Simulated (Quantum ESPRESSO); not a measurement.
**SiC (Moissanite): converging a phonon run**

Aim: how the phonons of SiC (Moissanite) move with one setting, and at what cost.

Calculated with Quantum ESPRESSO 7.5; DFT LDA, scalar-relativistic, plane waves, PseudoDojo norm-conserving pseudopotentials.

**1. Starting point**

It takes space group P6_3mc (No. 186, hexagonal). The conventional cell has a = 3.076 Å, b = 3.076 Å, c = 5.048 Å, α = 90.00°, β = 90.00°, γ = 120.00°. Si has 4 C at 1.87 to 1.94 Å nearest. C has 4 Si at 1.87 to 1.94 Å nearest. Farther neighbours are not listed.

**2. A probe with smearing**

Before anything dear is run, a loose run with smearing shows whether this is a metal and how far the cell is from rest.

probe.in reads:

```
 &control
    calculation='scf',
    prefix='x',
    outdir='./tmp',
    pseudo_dir='./pseudo',
    tprnfor=.true.,
    tstress=.true.,
    verbosity='high',
 /
 &system
    ibrav=0,
    nat=4,
    ntyp=2,
    ecutwfc=82.0,
    occupations='smearing',
    smearing='gaussian',
    degauss=0.01,
 /
 &electrons
    conv_thr=1.0d-07,
    mixing_beta=0.7,
    electron_maxstep=100,
 /
ATOMIC_SPECIES
 Si     28.0850  Si.upf
 C      12.0110  C.upf
CELL_PARAMETERS angstrom
     3.076000000    0.000000000    0.000000000
    -1.538000000    2.663894140    0.000000000
     0.000000000    0.000000000    5.048000000
ATOMIC_POSITIONS crystal
 Si     0.333333330   0.666666670   0.000000000
 Si     0.666666670   0.333333330   0.500000000
 C      0.333333330   0.666666670   0.385000000
 C      0.666666670   0.333333330   0.885000000
K_POINTS automatic
 6 6 4 0 0 0
```

Started as:

```console
$ OMP_NUM_THREADS=1 mpirun -n 4 pw.x -nk 4 -in probe.in > probe.out
```

Output:

```text
[banners, grids, parts of the stress and lines that vanish by symmetry left out]
Program PWSCF v.7.5
     Message from routine setup:
     using ibrav=0 with symmetry is DISCOURAGED, use correct ibrav instead
[...]
kinetic-energy cutoff     =      82.0000  Ry
     charge density cutoff     =     328.0000  Ry
     scf convergence threshold =      1.0E-07
[...]
Exchange-correlation= SLA  PW   NOGX NOGC
                           (   1   4   0   0   0   0   0)
[...]
12 Sym. Ops. (no inversion) found ( 6 have fractional translation)
[...]
(     0          1          0      )
                  (     0          0          1      )
[...]
(  0.0000000  1.0000000  0.0000000 )
                  (  0.0000000  0.0000000  1.0000000 )
[...]
(     0         -1          0      )       ( -0.0000000 )
[...]
(     0          0          1      )
[...]
( -0.8660254 -0.5000000  0.0000000 )
                  (  0.0000000  0.0000000  1.0000000 )
[...]
number of k points=    21  Gaussian smearing, width (Ry)=  0.0100
[...]
End of self-consistent calculation
[...]
the Fermi energy is    11.0567 ev
!    total energy              =     -41.26262169 Ry
[...]
convergence has been achieved in   9 iterations
[...]
atom    1 type  1   force =     0.00000000    0.00000000    0.02811052
     atom    2 type  1   force =    -0.00000000    0.00000000    0.02811052
     atom    3 type  2   force =     0.00000000    0.00000000   -0.02811052
     atom    4 type  2   force =     0.00000000    0.00000000   -0.02811052
[...]
Total force =     0.056221     Total SCF correction =     0.000009
[...]
total   stress  (Ry/bohr**3)                   (kbar)     P=      -45.00
[...]
XML data file, charge density, pseudopotentials, collected wavefunctions

   JOB DONE.
```

Elapsed: 4.4 s, on 4 MPI ranks of Arm Neoverse V2, shared host; 17 s of CPU time.

Read from the output:

```yaml
volume_per_atom: 10.34 Å³
pressure: -4.500 GPa
gap_on_the_k_mesh: 2.223 eV
```

A gap of 2.2 eV opens on this mesh, so the crystal is taken as an insulator; the start stands at -4.5 GPa.

**3. Relaxation**

The relaxation runs at a cutoff a fifth above that of the response, since stress converges more slowly with the basis than frequencies do. Forces and stress are brought to rest with tight thresholds.

relax.in reads:

```
 &control
    calculation='vc-relax',
    prefix='x',
    outdir='./tmp',
    pseudo_dir='./pseudo',
    tprnfor=.true.,
    tstress=.true.,
    forc_conv_thr=2.0d-05,
    etot_conv_thr=1.0d-07,
    nstep=40,
 /
 &system
    ibrav=0,
    nat=4,
    ntyp=2,
    ecutwfc=98,
    occupations='fixed',
    nbnd=10,
 /
 &electrons
    conv_thr=1.0d-11,
    mixing_beta=0.7,
    electron_maxstep=100,
 /
 &ions
 /
 &cell
    press_conv_thr=0.2,
 /
ATOMIC_SPECIES
 Si     28.0850  Si.upf
 C      12.0110  C.upf
CELL_PARAMETERS angstrom
     3.076000000    0.000000000    0.000000000
    -1.538000000    2.663894140    0.000000000
     0.000000000    0.000000000    5.048000000
ATOMIC_POSITIONS crystal
 Si     0.333333330   0.666666670   0.000000000
 Si     0.666666670   0.333333330   0.500000000
 C      0.333333330   0.666666670   0.385000000
 C      0.666666670   0.333333330   0.885000000
K_POINTS automatic
 9 9 6 0 0 0
```

Started as:

```console
$ OMP_NUM_THREADS=1 mpirun -n 4 pw.x -nk 4 -in relax.in > relax.out
```

Output:

```text
[banners, grids, parts of the stress and lines that vanish by symmetry left out]
[banner, memory and clock lines left out]
Program PWSCF v.7.5

[...]
kinetic-energy cutoff     =      98.0000  Ry
     charge density cutoff     =     392.0000  Ry
     scf convergence threshold =      1.0E-11
[...]
energy convergence thresh.=      1.0E-07
     force convergence thresh. =      2.0E-05
     press convergence thresh. =      2.0E-01
     Exchange-correlation= SLA  PW   NOGX NOGC
                           (   1   4   0   0   0   0   0)
[...]
12 Sym. Ops. (no inversion) found ( 6 have fractional translation)
[...]
number of k points=    48
[...]
End of self-consistent calculation
[...]
highest occupied, lowest unoccupied level (ev):     9.5508   11.7761
!    total energy              =     -41.26341887 Ry
[...]
convergence has been achieved in  15 iterations
[...]
atom    1 type  1   force =     0.00000000    0.00000000    0.02839341
     atom    2 type  1   force =     0.00000000    0.00000000    0.02839341
     atom    3 type  2   force =    -0.00000000   -0.00000000   -0.02839341
     atom    4 type  2   force =     0.00000000    0.00000000   -0.02839341
     Total force =     0.056787     Total SCF correction =     0.000000
[...]
total   stress  (Ry/bohr**3)                   (kbar)     P=      -44.39
[...]
number of bfgs steps    =   0
[...]
CELL_PARAMETERS (angstrom)
[...]
ATOMIC_POSITIONS (crystal)
Si               0.3333333300        0.6666666700        0.0029764547
Si               0.6666666700        0.3333333300        0.5029764547
C                0.3333333300        0.6666666700        0.3820235453
C                0.6666666700        0.3333333300        0.8820235453
[...]
New effective cutoffs (rho, wfc):  400.17  100.41
[...]
c_bands:  1 eigenvalues not converged
[...]
End of self-consistent calculation
[...]
highest occupied, lowest unoccupied level (ev):     9.7006   11.9187
!    total energy              =     -41.26658659 Ry
[...]
convergence has been achieved in   8 iterations
[...]
atom    1 type  1   force =    -0.00000000   -0.00000000    0.00855098
     atom    2 type  1   force =     0.00000000   -0.00000000    0.00855098
     atom    3 type  2   force =     0.00000000   -0.00000000   -0.00855098
     atom    4 type  2   force =     0.00000000    0.00000000   -0.00855098
     Total force =     0.017102     Total SCF correction =     0.000001
[...]
total   stress  (Ry/bohr**3)                   (kbar)     P=        2.83
[...]
number of bfgs steps    =   1
[...]
CELL_PARAMETERS (angstrom)
[...]
ATOMIC_POSITIONS (crystal)
[...]
New effective cutoffs (rho, wfc):  398.55   99.93
[...]
End of self-consistent calculation
[...]
highest occupied, lowest unoccupied level (ev):     9.6782   11.8572
!    total energy              =     -41.26690068 Ry
[...]
convergence has been achieved in   6 iterations
[...]
atom    1 type  1   force =    -0.00000000   -0.00000000    0.00143658
     atom    2 type  1   force =    -0.00000000   -0.00000000    0.00143658
     atom    3 type  2   force =    -0.00000000   -0.00000000   -0.00143658
     atom    4 type  2   force =    -0.00000000   -0.00000000   -0.00143658
     Total force =     0.002873     Total SCF correction =     0.000002
[...]
total   stress  (Ry/bohr**3)                   (kbar)     P=        2.90
[...]
number of bfgs steps    =   2
[...]
CELL_PARAMETERS (angstrom)
[...]
ATOMIC_POSITIONS (crystal)
[...]
New effective cutoffs (rho, wfc):  397.60   99.43
[...]
End of self-consistent calculation
[...]
highest occupied, lowest unoccupied level (ev):     9.6788   11.8172
!    total energy              =     -41.26694915 Ry
[...]
convergence has been achieved in   6 iterations
[...]
atom    1 type  1   force =     0.00000000    0.00000000   -0.00004545
     atom    2 type  1   force =     0.00000000    0.00000000   -0.00004545
     atom    3 type  2   force =    -0.00000000   -0.00000000    0.00004545
     atom    4 type  2   force =    -0.00000000   -0.00000000    0.00004545
     Total force =     0.000091     Total SCF correction =     0.000000
[...]
total   stress  (Ry/bohr**3)                   (kbar)     P=        0.35
[...]
number of bfgs steps    =   3
[...]
CELL_PARAMETERS (angstrom)
[...]
ATOMIC_POSITIONS (crystal)
[...]
New effective cutoffs (rho, wfc):  397.54   99.41
[...]
End of self-consistent calculation
[...]
highest occupied, lowest unoccupied level (ev):     9.6762   11.8161
!    total energy              =     -41.26694924 Ry
[...]
convergence has been achieved in   7 iterations
[...]
atom    1 type  1   force =     0.00000000    0.00000000   -0.00000818
     atom    2 type  1   force =    -0.00000000    0.00000000   -0.00000818
     atom    3 type  2   force =    -0.00000000   -0.00000000    0.00000818
     atom    4 type  2   force =    -0.00000000    0.00000000    0.00000818
     Total force =     0.000016     Total SCF correction =     0.000000
[...]
total   stress  (Ry/bohr**3)                   (kbar)     P=       -0.04
[...]
bfgs converged in   5 scf cycles and   4 bfgs steps
[...]
End of BFGS Geometry Optimization
     Final enthalpy           =     -41.2669492355 Ry
     File ./tmp/x.bfgs deleted, as requested
[...]
CELL_PARAMETERS (angstrom)
[...]
ATOMIC_POSITIONS (crystal)
[...]
C                0.3333333300        0.6666666700        0.3804034172
C                0.6666666700        0.3333333300        0.8804034172
[...]
Final scf calculation at the relaxed structure.
[...]
kinetic-energy cutoff     =      98.0000  Ry
     charge density cutoff     =     392.0000  Ry
     scf convergence threshold =      2.3E-13
[...]
press convergence thresh. =      2.0E-01
     Exchange-correlation= SLA  PW   NOGX NOGC
                           (   1   4   0   0   0   0   0)
[...]
12 Sym. Ops. (no inversion) found ( 6 have fractional translation)
[...]
number of k points=    48
[...]
c_bands:  1 eigenvalues not converged
     c_bands:  2 eigenvalues not converged
     c_bands:  1 eigenvalues not converged
     c_bands:  1 eigenvalues not converged
     c_bands:  1 eigenvalues not converged
[...]
End of self-consistent calculation
[...]
highest occupied, lowest unoccupied level (ev):     9.6762   11.8161
!    total energy              =     -41.26694843 Ry
[...]
convergence has been achieved in  16 iterations
[...]
atom    1 type  1   force =     0.00000000    0.00000000   -0.00000816
     atom    2 type  1   force =    -0.00000000   -0.00000000   -0.00000816
     atom    3 type  2   force =     0.00000000    0.00000000    0.00000816
     atom    4 type  2   force =    -0.00000000   -0.00000000    0.00000816
     Total force =     0.000016     Total SCF correction =     0.000000
[...]
total   stress  (Ry/bohr**3)                   (kbar)     P=       -0.03
[...]
XML data file, charge density, pseudopotentials, collected wavefunctions
```

Run time: 48 s. Hardware: 4 MPI ranks; 3.2 min of CPU time.

The steps of the relaxation:

| step | energy less that of the first step (eV) | largest force (eV/Å) | pressure (GPa) | volume (Å³) |
| --- | --- | --- | --- | --- |
| 1 | 0.0000 | 0.7300 | -4.44 | 41.36 |
| 2 | -0.0431 | 0.2199 | 0.28 | 40.43 |
| 3 | -0.0474 | 0.0369 | 0.29 | 40.43 |
| 4 | -0.0480 | 0.0012 | 0.03 | 40.48 |
| 5 | -0.0480 | 0.0002 | 0.00 | 40.49 |
| 6 | -0.0480 | 0.0002 | 0.00 | 40.49 |

| conventional cell, symmetrised | before | after | change |
| --- | --- | --- | --- |
| a (Å) | 3.076 | 3.054 | -0.7 % |
| b (Å) | 3.076 | 3.054 | -0.7 % |
| c (Å) | 5.048 | 5.012 | -0.7 % |
| volume (Å³/atom) | 10.34 | 10.12 | -2.1 % |

The atoms that moved most (Å, as changes of fractional coordinates times the final cell):

| atom | dx | dy | dz | length |
| --- | --- | --- | --- | --- |
| C4 | 0.000 | 0.000 | -0.023 | 0.023 |
| Si1 | 0.000 | 0.000 | 0.023 | 0.023 |
| Si2 | 0.000 | 0.000 | 0.023 | 0.023 |
| C3 | 0.000 | 0.000 | -0.023 | 0.023 |

The relaxed structure:

```cif
data_structure
_symmetry_space_group_name_H-M 'P 1'
_symmetry_Int_Tables_number 1
_cell_length_a 3.0540
_cell_length_b 3.0540
_cell_length_c 5.0122
_cell_angle_alpha 90.000
_cell_angle_beta 90.000
_cell_angle_gamma 120.000
_cell_volume 40.49
loop_
_atom_site_label
_atom_site_type_symbol
_atom_site_fract_x
_atom_site_fract_y
_atom_site_fract_z
_atom_site_occupancy
Si1 Si 0.33333 0.66667 0.00460 1
Si2 Si 0.66667 0.33333 0.50460 1
C3 C 0.33333 0.66667 0.38040 1
C4 C 0.66667 0.33333 0.88040 1
```

The last row of the table of steps is pw.x's closing run on a basis chosen anew for the final cell, so its energy can jump.

Numbers from this step:

```
volume per atom   : 10.12 Å³
pressure          : -0.002333 GPa
gap on the k-mesh : 2.140 eV
```

The volume changes by -2.1 % from the cell with which this run began.

**4. Self-consistent run for the response**

Perturbation theory inherits every error of the wavefunctions, so the threshold is set near the limit of the arithmetic. With a gap, occupations are fixed, which also allows the response to an electric field.

scf.in reads:

```
 &control
    calculation='scf',
    prefix='x',
    outdir='./tmp',
    pseudo_dir='./pseudo',
    tprnfor=.true.,
    tstress=.true.,
 /
 &system
    ibrav=0,
    nat=4,
    ntyp=2,
    ecutwfc=82.0,
    occupations='fixed',
    nbnd=10,
 /
 &electrons
    conv_thr=1.0d-12,
    mixing_beta=0.7,
    electron_maxstep=100,
 /
ATOMIC_SPECIES
 Si     28.0850  Si.upf
 C      12.0110  C.upf
CELL_PARAMETERS angstrom
     3.054049947    0.000000000    0.000000000
    -1.527024974    2.644884839    0.000000000
     0.000000000    0.000000000    5.012241886
ATOMIC_POSITIONS crystal
 Si     0.333333333   0.666666667   0.004596583
 Si     0.666666667   0.333333333   0.504596583
 C      0.333333333   0.666666667   0.380403417
 C      0.666666667   0.333333333   0.880403417
K_POINTS automatic
 9 9 6 0 0 0
```

Started as:

```console
$ OMP_NUM_THREADS=1 mpirun -n 4 pw.x -nk 4 -in scf.in > scf.out
```

Output:

```text
[banners, grids, parts of the stress and lines that vanish by symmetry left out]
[banner, memory and clock lines left out]
Program PWSCF v.7.5

[...]
kinetic-energy cutoff     =      82.0000  Ry
     charge density cutoff     =     328.0000  Ry
     scf convergence threshold =      1.0E-12
[...]
Exchange-correlation= SLA  PW   NOGX NOGC
                           (   1   4   0   0   0   0   0)
[...]
12 Sym. Ops. (no inversion) found ( 6 have fractional translation)
[...]
number of k points=    48
[...]
c_bands:  1 eigenvalues not converged
[...]
End of self-consistent calculation
[...]
highest occupied, lowest unoccupied level (ev):     9.6763   11.8161
!    total energy              =     -41.26685844 Ry
[...]
convergence has been achieved in  18 iterations
[...]
atom    1 type  1   force =    -0.00000000   -0.00000000   -0.00000751
     atom    2 type  1   force =     0.00000000    0.00000000   -0.00000751
     atom    3 type  2   force =     0.00000000    0.00000000    0.00000751
     atom    4 type  2   force =     0.00000000    0.00000000    0.00000751
     Total force =     0.000015     Total SCF correction =     0.000000
[...]
total   stress  (Ry/bohr**3)                   (kbar)     P=       -0.77
[...]
XML data file, charge density, pseudopotentials, collected wavefunctions
```

It took 12 s on 4 MPI ranks; 46 s of CPU time.

Read from the output:

| Item | Value |
| --- | --- |
| pressure | -0.077 GPa |

The cell stands at -0.077 GPa, close enough for phonons.

[end of part 1 of 9]

[Host names and launcher messages were left out of these logs when they were recorded.]

[Logs are printed without paths, hosts, clocks, repeated set-up lines and the standing remarks that a program may print on its own settings, such as how far it seeks lower states.]

[Hosts, paths, dates, database ids (printed as entryN), source tags and the programs' standing remarks are cut or masked in the printed files.]
